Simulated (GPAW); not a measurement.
# BP (F-43m): refractive index against wavelength

The refractive index of BP (F-43m) below the direct gap (3.41 eV on the mesh) is read from one computed spectrum, n = √(Re ε).

Cell: a, b, c = 3.209, 3.209, 3.209 Å (primitive vectors), 2 atoms.

Method: GPAW 26.7.0, PBE, RPA, k-mesh 14×14×14, local fields up to 50 eV, Lorentzian half width 0.12 eV.

Launch of the response step: `OMP_NUM_THREADS=1 python df.py`. The run took 32 s, its band step included, on 1 thread of Arm Neoverse V2, with other jobs on the host.

| wavelength (nm) | photon energy E (eV) | n |
| --- | --- | --- |
| 1550 | 0.800 | 3.0150 |
| 1310 | 0.946 | 3.0252 |
| 1064 | 1.165 | 3.0441 |
| 850 | 1.459 | 3.0768 |
| 700 | 1.771 | 3.1225 |
| 633 | 1.959 | 3.1562 |
| 532 | 2.331 | ? |

In the single-oscillator model n² − 1 = E₀E_d/(E₀² − E²), so 1/(n² − 1) = E₀/E_d − E²/(E₀E_d) is linear in E².

Working, on the rows shown:

| x = E² (eV²) | y = 1/(n² − 1) |
| --- | --- |
| 0.639837 | 0.123606 |
| 0.895757 | 0.122672 |
| 1.35784 | 0.12097 |
| 2.12762 | 0.11811 |
| 3.13716 | 0.114286 |
| 3.83641 | 0.111587 |

Means: x̄ = 1.9991, ȳ = 0.11854. Σ(x − x̄)(y − ȳ) = -0.03067, Σ(x − x̄)² = 8.164. Slope = -0.03067 / 8.164 = -0.003757; intercept = ȳ − slope · x̄ = 0.12605. Turned back into n, the line misses the rows shown by at most 0.00063.

Problem. Predict the last column of the withheld row from the fit.

Solution. At x = 5.4314 the line gives y = 0.10564, that is 3.2351. The run gave 3.2406, so the extrapolation is off by 0.0055, 2 % of the range in the table.

Refitted with all rows, the slope is -0.003821 and the intercept 0.12615. These give E₀ = √(intercept/−slope) = 5.75 eV and E_d = E₀/intercept = 45.5 eV; E₀ is 1.7 times the direct gap. The electronic limit at long wavelengths, without lattice vibrations, is n = √(1 + 1/intercept) = 2.988. Excitons are left out; PBE gaps are as a rule too small. The values come from a sum over the points of one k-mesh and carry its error, which grows as the direct gap shrinks. The local-field cutoff holds few shells of reciprocal vectors for this small cell, so ε∞ can read a few per cent high.
